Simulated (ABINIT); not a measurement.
# Beyond one shot: AlP (P6_3mc)

How far does self-consistency move the gap of AlP (P6_3mc)?

Method: LDA and many-body steps on it, plane waves, in ABINIT 10.8.3.

**1. Set-up**

The structure is hexagonal, space group P6_3mc (No. 186). The conventional cell has a = 3.863 Å, b = 3.863 Å, c = 6.341 Å, α = 90.00°, β = 90.00°, γ = 120.00°. Nearest to Al lie 4 P at 2.37 to 2.38 Å. P has 4 Al at 2.37 to 2.38 Å nearest. Farther neighbours are not listed.

The cell and positions are those that the Materials Project relaxed with its own functionals (PBE, PBE+U or r2SCAN), kept fixed. This is not the form that AlP usually takes at ambient conditions.

**2. Empty states on the mesh, 3×3×2 mesh, 63 bands**

This step: ABINIT 10.8.3; DFT, LDA, plane waves, norm-conserving pseudopotentials.

The sums over transitions need many empty states on a uniform mesh; this step solves for them.

File run.abi:

```
acell 3*1.0 Angstrom
rprim 
  3.863482788917 0.000000000021 0.000000000000
  -1.931741394477 3.345874242275 0.000000000000
  0.000000000000 0.000000000000 6.341443150000
ntypat 2
znucl 13 15
natom 4
typat 1 1 2 2
xred 
  0.333333333333 0.666666666667 0.000069000000
  0.666666666667 0.333333333333 0.500069000000
  0.333333333333 0.666666666667 0.374931000000
  0.666666666667 0.333333333333 0.874931000000
pp_dirpath "pseudos"
pseudos "Al.upf, P.upf"
ecut 18
ngkpt 3 3 2
nshiftk 1
shiftk 0 0 0
kptopt 1
chksymbreak 0
irdden 1
istwfk *1
nband 63
prtvol 0
optdriver 6
gwr_task "HDIAGO"
paral_kgb 0
occopt 1
indata_prefix "in"
outdata_prefix "out"
tmpdata_prefix "tmp"
```

The run is started by

```
OMP_NUM_THREADS=1 mpirun -n 4 abinit run.abi > log
```

The log of the run:

```text
.Version 10.8.3 of ABINIT. v10.8.2 released Aug 2026.

 Symmetries : space group P6_3 m c (#186); Bravais hP (primitive hexag.)
[... echo of the input left out ...]
== DATASET  1 ==================================================================
-   mpi_nproc: 4, omp_nthreads: 1 (-1 if OMP is not activated)

--- !DatasetInfo
iteration_state: {dtset: 1, }
dimensions: {natom: 4, nkpt: 6, mband: 63, nsppol: 1, nspinor: 1, nspden: 1, mpw: 2040, }
cutoff_energies: {ecut:  18.0, pawecutdg:  -1.0, }
[...]
Indirect band gap semiconductor
 Fundamental gap:     2.102 (eV)
   VBM:     4.125 (eV) at k: [ 0.0000E+00,  0.0000E+00,  0.0000E+00]
   CBM:     6.227 (eV) at k: [ 3.3333E-01,  3.3333E-01,  0.0000E+00]
 Direct gap:         2.257 (eV) at k: [ 0.0000E+00,  0.0000E+00,  0.0000E+00]

== END DATASET(S) ==============================================================
================================================================================

 -outvars: echo values of variables after computation  --------
           etotal      0.0000000000E+00
            nband          63
             nkpt           6
          spgroup         186
 [... the other variables as echoed above ...]

 Calculation completed.
```

Run time: 18 s. Hardware: 4 MPI ranks of Arm Neoverse V1, shared host; peak memory 1.1 GiB.

This step gave:

| Item | Value |
| --- | --- |
| gap | 2.102 eV |
| k of the valence top | 0, 0, 0 |
| k of the conduction bottom | 0.3333, 0.3333, 0 |
| least direct gap | 2.257 eV |
| k points computed | 6 |
| lowest point of the top converged band, above the valence top | 30.69 eV |

On this mesh the gap is 2.102 eV.

The density comes from a self-consistent run that is not shown.

**3. Screening, 3×3×2 mesh, 55 bands, screening to 87.1 eV**

The RPA dielectric matrix is built and inverted for each q.

This step: RPA screening on LDA, plane waves, norm-conserving pseudopotentials.

Edit run.abi of step 2 so:

```diff
@@ -22,10 +22,11 @@
 chksymbreak 0
-irdden 1
 istwfk *1
-nband 63
-prtvol 0
-optdriver 6
-gwr_task "HDIAGO"
-paral_kgb 0
 occopt 1
+irdwfk 1
+optdriver 3
+nband 55
+ecuteps 3.2
+inclvkb 2
+awtr 1
+symchi 1
 indata_prefix "in"
```

The log of the run:

```text
.Version 10.8.3 of ABINIT. v10.8.2 released Aug 2026.

 Symmetries : space group P6_3 m c (#186); Bravais hP (primitive hexag.)
[... echo of the input left out ...]
== DATASET  1 ==================================================================
-   mpi_nproc: 4, omp_nthreads: 1 (-1 if OMP is not activated)

--- !DatasetInfo
iteration_state: {dtset: 1, }
dimensions: {natom: 4, nkpt: 6, mband: 55, nsppol: 1, nspinor: 1, nspden: 1, mpw: 2040, }
cutoff_energies: {ecut:  18.0, pawecutdg:  -1.0, }
electrons: {nelect:   1.60000000E+01, charge:   0.00000000E+00, occopt:   1.00000000E+00, tsmear:   1.00000000E-02, }

 SCREENING: Calculation of the susceptibility and dielectric matrices

 Based on a program developped by R.W. Godby, V. Olevano, G. Onida, and L. Reining.
 Incorporated in ABINIT by V. Olevano, G.-M. Rignanese, and M. Torrent.
.Using double precision arithmetic ; gwpc =  8

[... cell and pseudopotentials left out ...]
--------------------------------------------------------------------------------

 ==== K-mesh for the wavefunctions ====
 Number of points in the irreducible wedge :     6
[... list of points left out ...]
 Together with 12 symmetry operations and time-reversal symmetry
 yields    18 points in the full Brillouin Zone.

 ==== Q-mesh for the screening function ====
 Number of points in the irreducible wedge :     6
[... list of points left out ...]
 Together with 12 symmetry operations and time-reversal symmetry
 yields    18 points in the full Brillouin Zone.

 setmesh: FFT mesh size selected  =    18x   18x   32
          total number of points  =        10368

 vcoul_init : cutoff-mode = AUXILIARY_FUNCTION
 q-points for optical limit:   1
     1)      0.000010    0.000020    0.000030

- screening: taking advantage of time-reversal symmetry
- Maximum band index for partially occupied states nbvw = 8
- Remaining bands to be divided among processors   nbcw = 47
- Number of bands treated by each node ~11

 Number of electrons calculated from density =   16.0000; Expected =   16.0000
 average of density, n =  0.028923
 r_s =    2.0209
 omega_plasma =   16.4051 [eV]

 calculating chi0 at frequencies [eV] :
  1    0.000000E+00    0.000000E+00
  2    0.000000E+00    1.640510E+01

--------------------------------------------------------------------------------
  q-point number  1        q = ( 0.000000, 0.000000, 0.000000) [r.l.u.]
--------------------------------------------------------------------------------
[... chi0 elements left out ...]
 For q-point:  0.000010 0.000020 0.000030
  dielectric constant =  11.8632
  dielectric constant without local fields =  13.5824

  Average fulfillment of the sum rule on Im[epsilon] for q-point    1 :     67.18  [%]
[... wings left out ...]
  q-point number  2        q = ( 0.333333, 0.000000, 0.000000) [r.l.u.]
--------------------------------------------------------------------------------
[... chi0 elements left out ...]
  Average fulfillment of the sum rule on Im[epsilon] for q-point    2 :     74.31  [%]

 [... 4 further q-points ...]
```

Elapsed: 4 s, on 4 MPI ranks; peak memory 0.35 GiB; 16 s of CPU time.

Numbers from this step:

```
ε∞ with local fields, on this mesh, along the program's q direction : 11.86
the same without local fields                                       : 13.58
plasma frequency                                                    : 16.41 eV
plane waves in the screening matrix                                 : 135
```

Local fields lower ε∞ by 13 %. On a Γ-centred mesh this coarse the value itself is usually too large, while a short band sum pulls it down.

**4. G0W0**

The self-energy is evaluated for the states that the input lists, and the levels follow from it, in one-shot runs by the linearised quasiparticle equation.

This step: G0W0 on LDA, plane waves, norm-conserving pseudopotentials.

Edit run.abi of step 3 so:

```diff
@@ -25,8 +25,17 @@
 irdwfk 1
-optdriver 3
+optdriver 4
 nband 55
+gwcalctyp 0
+ecutsigx 18
+symsigma 1
+nkptgw 2
+kptgw 
+  0.0000000000 0.0000000000 0.0000000000
+  0.3333333333 0.3333333333 0.0000000000
+bdgw 
+  7 10
+  6 11
 ecuteps 3.2
-inclvkb 2
-awtr 1
-symchi 1
+irdscr 1
+ppmodel 1
 indata_prefix "in"
```

The log of the run:

```text
.Version 10.8.3 of ABINIT. v10.8.2 released Aug 2026.

 Symmetries : space group P6_3 m c (#186); Bravais hP (primitive hexag.)
[... echo of the input left out ...]
== DATASET  1 ==================================================================
-   mpi_nproc: 4, omp_nthreads: 1 (-1 if OMP is not activated)

--- !DatasetInfo
iteration_state: {dtset: 1, }
dimensions: {natom: 4, nkpt: 6, mband: 55, nsppol: 1, nspinor: 1, nspden: 1, mpw: 2040, }
cutoff_energies: {ecut:  18.0, pawecutdg:  -1.0, }
electrons: {nelect:   1.60000000E+01, charge:   0.00000000E+00, occopt:   1.00000000E+00, tsmear:   1.00000000E-02, }

 SIGMA: Calculation of the GW corrections

 Based on a program developped by R.W. Godby, V. Olevano, G. Onida, and L. Reining.
 Incorporated in ABINIT by V. Olevano, G.-M. Rignanese, and M. Torrent.
.Using double precision arithmetic ; gwpc =  8

[... cell and pseudopotentials left out ...]
--------------------------------------------------------------------------------

 ==== K-mesh for the wavefunctions ====
 Number of points in the irreducible wedge :     6
[... list of points left out ...]
 Together with 12 symmetry operations and time-reversal symmetry
 yields    18 points in the full Brillouin Zone.

 ==== Q-mesh for screening function ====
 Number of points in the irreducible wedge :     6
[... list of points left out ...]
 Together with 12 symmetry operations and time-reversal symmetry
 yields    18 points in the full Brillouin Zone.

 vcoul_init : cutoff-mode = AUXILIARY_FUNCTION
 q-points for optical limit:   1
     1)      0.000010    0.000020    0.000030
 setmesh: FFT mesh size selected  =    27x   27x   48
          total number of points  =        34992

 Number of electrons calculated from density =   16.0000; Expected =   16.0000
 average of density, n =  0.028923
 r_s =    2.0209
 omega_plasma =   16.4051 [eV]

 === KS Band Gaps ===
  >>>> For spin  1
   Minimum direct gap =   2.2566 [eV], located at k-point      :   0.0000  0.0000  0.0000
   Fundamental gap    =   2.1020 [eV], Top of valence bands at :   0.0000  0.0000  0.0000
                                       Bottom of conduction at :   0.3333  0.3333  0.0000
 SIGMA fundamental parameters:
 PLASMON POLE MODEL  1
 number of plane-waves for SigmaX                 1985
 number of plane-waves for SigmaC and W            135
 number of plane-waves for wavefunctions          1985
 number of bands                                    55
 number of independent spin polarizations            1
 number of spinorial components                      1
 number of k-points in IBZ                           6
 number of q-points in IBZ                           6
 number of symmetry operations                      12
 number of k-points in BZ                           18
 number of q-points in BZ                           18
 number of frequencies for dSigma/dE                 9
 frequency step for dSigma/dE [eV]                0.25
 number of omega for Sigma on real axis              0
 max omega for Sigma on real axis  [eV]           0.00
 zcut for avoiding poles [eV]                     0.10

 EPSILON^-1 parameters (SCR file):
 dimension of the eps^-1 matrix on file            135
 dimension of the eps^-1 matrix used               135
 number of plane-waves for wavefunctions          1985
 number of bands                                    55
 number of q-points in IBZ                           6
 number of frequencies                               2
 number of real frequencies                          1
 number of imag frequencies                          1

 matrix elements of self-energy operator (all in [eV])

 Perturbative Calculation

--- !SelfEnergy_ee
iteration_state: {dtset: 1, }
kpoint     : [   0.000,    0.000,    0.000, ]
spin       : 1
KS_gap     :    2.257
QP_gap     :    3.154
Delta_QP_KS:    0.897
data: !SigmaeeData |
     Band     E0 <VxcDFT>   SigX SigC(E0)      Z dSigC/dE  Sig(E)    E-E0       E
        7   4.125 -11.863 -14.118   2.024   0.772  -0.296 -12.041  -0.178   3.947
        8   4.125 -11.863 -14.118   2.024   0.772  -0.296 -12.041  -0.178   3.947
        9   6.382  -9.607  -5.102  -3.593   0.788  -0.269  -8.888   0.719   7.101
       10   7.173 -10.176  -5.506  -3.753   0.785  -0.275  -9.456   0.720   7.893

--- !SelfEnergy_ee
iteration_state: {dtset: 1, }
kpoint     : [   0.333,    0.333,    0.000, ]
spin       : 1
KS_gap     :    4.560
QP_gap     :    5.430
Delta_QP_KS:    0.870
data: !SigmaeeData |
     Band     E0 <VxcDFT>   SigX SigC(E0)      Z dSigC/dE  Sig(E)    E-E0       E
        6   1.501 -10.566 -13.352   2.440   0.762  -0.313 -10.829  -0.264   1.237
        7   1.501 -10.566 -13.352   2.440   0.762  -0.313 -10.829  -0.264   1.237
        8   1.667 -10.640 -13.428   2.393   0.762  -0.313 -10.941  -0.302   1.366
        9   6.227  -8.291  -4.201  -3.380   0.800  -0.250  -7.722   0.568   6.796
       10  10.133 -10.702  -5.455  -4.167   0.767  -0.304  -9.874   0.828  10.961
       11  10.133 -10.702  -5.455  -4.167   0.767  -0.304  -9.874   0.828  10.961

== END DATASET(S) ==============================================================
================================================================================

 -outvars: echo values of variables after computation  --------
           etotal      0.0000000000E+00
            nband          55
             nkpt           6
          spgroup         186
 [... the other variables as echoed above ...]

 Calculation completed.
```

It took 3.3 s on 4 MPI ranks; peak memory 0.34 GiB.

Numbers from this step:

| Item | Value |
| --- | --- |
| G0W0 gap on the points computed | 2.849 eV |
| starting gap on the mesh | 2.102 eV |
| k of the valence top | 0, 0, 0 |
| k of the conduction bottom | 0.3333, 0.3333, 0 |
| Z at the valence top | 0.772 |
| Z at the conduction bottom | 0.8 |
| least direct G0W0 gap on the computed points | 3.154 eV |

The gap on the mesh goes from 2.10 eV to 2.85 eV, a correction of +0.75 eV.

**5. QSGW, cycle 1**

This step: QSGW on LDA, plane waves, norm-conserving pseudopotentials.

Edit run.abi of step 4 so:

```diff
@@ -27,12 +27,20 @@
 nband 55
-gwcalctyp 0
+gwcalctyp 28
 ecutsigx 18
-symsigma 1
-nkptgw 2
+symsigma 0
+nkptgw 6
 kptgw 
   0.0000000000 0.0000000000 0.0000000000
+  0.3333333333 0.0000000000 0.0000000000
   0.3333333333 0.3333333333 0.0000000000
+  0.0000000000 0.0000000000 0.5000000000
+  0.3333333333 0.0000000000 0.5000000000
+  0.3333333333 0.3333333333 0.5000000000
 bdgw 
-  7 10
-  6 11
+  1 22
+  1 22
+  1 22
+  1 22
+  1 22
+  1 22
 ecuteps 3.2
```

The log of the run:

```text
.Version 10.8.3 of ABINIT. v10.8.2 released Aug 2026.

 Symmetries : space group P6_3 m c (#186); Bravais hP (primitive hexag.)
[... echo of the input left out ...]
== DATASET  1 ==================================================================
-   mpi_nproc: 4, omp_nthreads: 1 (-1 if OMP is not activated)

--- !DatasetInfo
iteration_state: {dtset: 1, }
dimensions: {natom: 4, nkpt: 6, mband: 55, nsppol: 1, nspinor: 1, nspden: 1, mpw: 2040, }
cutoff_energies: {ecut:  18.0, pawecutdg:  -1.0, }
electrons: {nelect:   1.60000000E+01, charge:   0.00000000E+00, occopt:   1.00000000E+00, tsmear:   1.00000000E-02, }

 SIGMA: Calculation of the GW corrections

 Based on a program developped by R.W. Godby, V. Olevano, G. Onida, and L. Reining.
 Incorporated in ABINIT by V. Olevano, G.-M. Rignanese, and M. Torrent.
.Using double precision arithmetic ; gwpc =  8

[... cell and pseudopotentials left out ...]
--------------------------------------------------------------------------------

 ==== K-mesh for the wavefunctions ====
 Number of points in the irreducible wedge :     6
[... list of points left out ...]
 Together with 12 symmetry operations and time-reversal symmetry
 yields    18 points in the full Brillouin Zone.

 ==== Q-mesh for screening function ====
 Number of points in the irreducible wedge :     6
[... list of points left out ...]
 Together with 12 symmetry operations and time-reversal symmetry
 yields    18 points in the full Brillouin Zone.

 vcoul_init : cutoff-mode = AUXILIARY_FUNCTION
 q-points for optical limit:   1
     1)      0.000010    0.000020    0.000030
 setmesh: FFT mesh size selected  =    27x   27x   48
          total number of points  =        34992

 Number of electrons calculated from density =   16.0000; Expected =   16.0000
[...]
data: !SigmaeeData |
     Band     E_DFT   <VxcDFT>   E(N-1)  <Hhartree>   SigX  SigC[E(N-1)]    Z     dSigC/dE  Sig[E(N)]  DeltaE  E(N)_pert E(N)_diago
[...]
--- !SelfEnergy_ee
iteration_state: {dtset: 1, }
kpoint     : [   0.333,    0.333,    0.500, ]
spin       : 1
KS_gap     :    4.227
QP_gap     :    5.384
Delta_QP_KS:    1.158
data: !SigmaeeData |
     Band     E_DFT   <VxcDFT>   E(N-1)  <Hhartree>   SigX  SigC[E(N-1)]    Z     dSigC/dE  Sig[E(N)]  DeltaE  E(N)_pert E(N)_diago
[...]
21    17.394   -10.665    17.394    28.059    -3.808    -5.758     1.000     0.000    -9.566     1.099    18.493    18.523
       22    17.394   -10.665    17.394    28.059    -3.808    -5.755     1.000     0.000    -9.563     1.102    18.496    18.527

 New Fermi energy :        1.988362E-01 Ha ,    5.410608E+00 eV
 New Exchange energy :    -4.382492E+00 Ha ,   -1.192537E+02 eV

 === QP Band Gaps ===
  >>>> For spin  1
   Minimum direct gap =   3.4018 [eV], located at k-point      :   0.0000  0.0000  0.0000
   Fundamental gap    =   3.0357 [eV], Top of valence bands at :   0.0000  0.0000  0.0000
                                       Bottom of conduction at :   0.3333  0.3333  0.0000

 writing QP data on file : out_QPS

 Convergence of QP corrections
 >>>>> For spin  1 <<<<<
.  kptgw no:  1; Maximum DeltaE = (   1.210   0.004) for band index: 17
.  kptgw no:  2; Maximum DeltaE = (   1.318  -0.017) for band index: 21
.  kptgw no:  3; Maximum DeltaE = (   1.166   0.000) for band index: 17
.  kptgw no:  4; Maximum DeltaE = (   1.296   0.012) for band index: 17
.  kptgw no:  5; Maximum DeltaE = (   1.239  -0.001) for band index: 19
.  kptgw no:  6; Maximum DeltaE = (   1.104   0.000) for band index: 16

== END DATASET(S) ==============================================================
================================================================================

 -outvars: echo values of variables after computation  --------
           etotal      0.0000000000E+00
            nband          55
             nkpt           6
          spgroup         186
 [... the other variables as echoed above ...]

 Calculation completed.
```

The job ended after 17 s (4 MPI ranks; peak memory 0.63 GiB).

This step gave:

| Item | Value |
| --- | --- |
| quasiparticle gap on the mesh | 3.035 eV |
| gap of the density functional on the mesh | 2.102 eV |
| k of the valence top | 0, 0, 0 |
| k of the conduction bottom | 0.3333, 0.3333, 0 |
| Z at the valence top | 1 |
| Z at the conduction bottom | 1 |
| least direct quasiparticle gap on the computed points | 3.402 eV |

Against G0W0 in ABINIT (3×3×2 mesh, 55 bands, screening to 87.1 eV, Godby-Needs plasmon pole), the gap moves by +0.186 eV.

(Part 1 of 2 ends here.)

[Paths, hosts, dates, memory and timing lines, banners, echoed tables and standing remarks are left out of the program output.]

[Logs are printed without paths, hosts, clocks, repeated set-up lines and the standing remarks that a program may print on its own settings, such as how far it seeks lower states.]

[Runs of the session that timed out or met a known fault of the program may be left out.]

[Hosts, paths, dates, database ids (printed as entryN), source tags and the programs' standing remarks are cut or masked in the printed files.]

[G0W0 gaps are taken among the corrected bands and points alone; a level outside them can change the order at an edge.]

[Where the unnamed code stands beside ABINIT at settings called matched, ABINIT's density can come from a denser mesh and the files from another edition; pairs whose starting gaps differed by over 0.03 eV were left out, so agreement reads better than it is.]
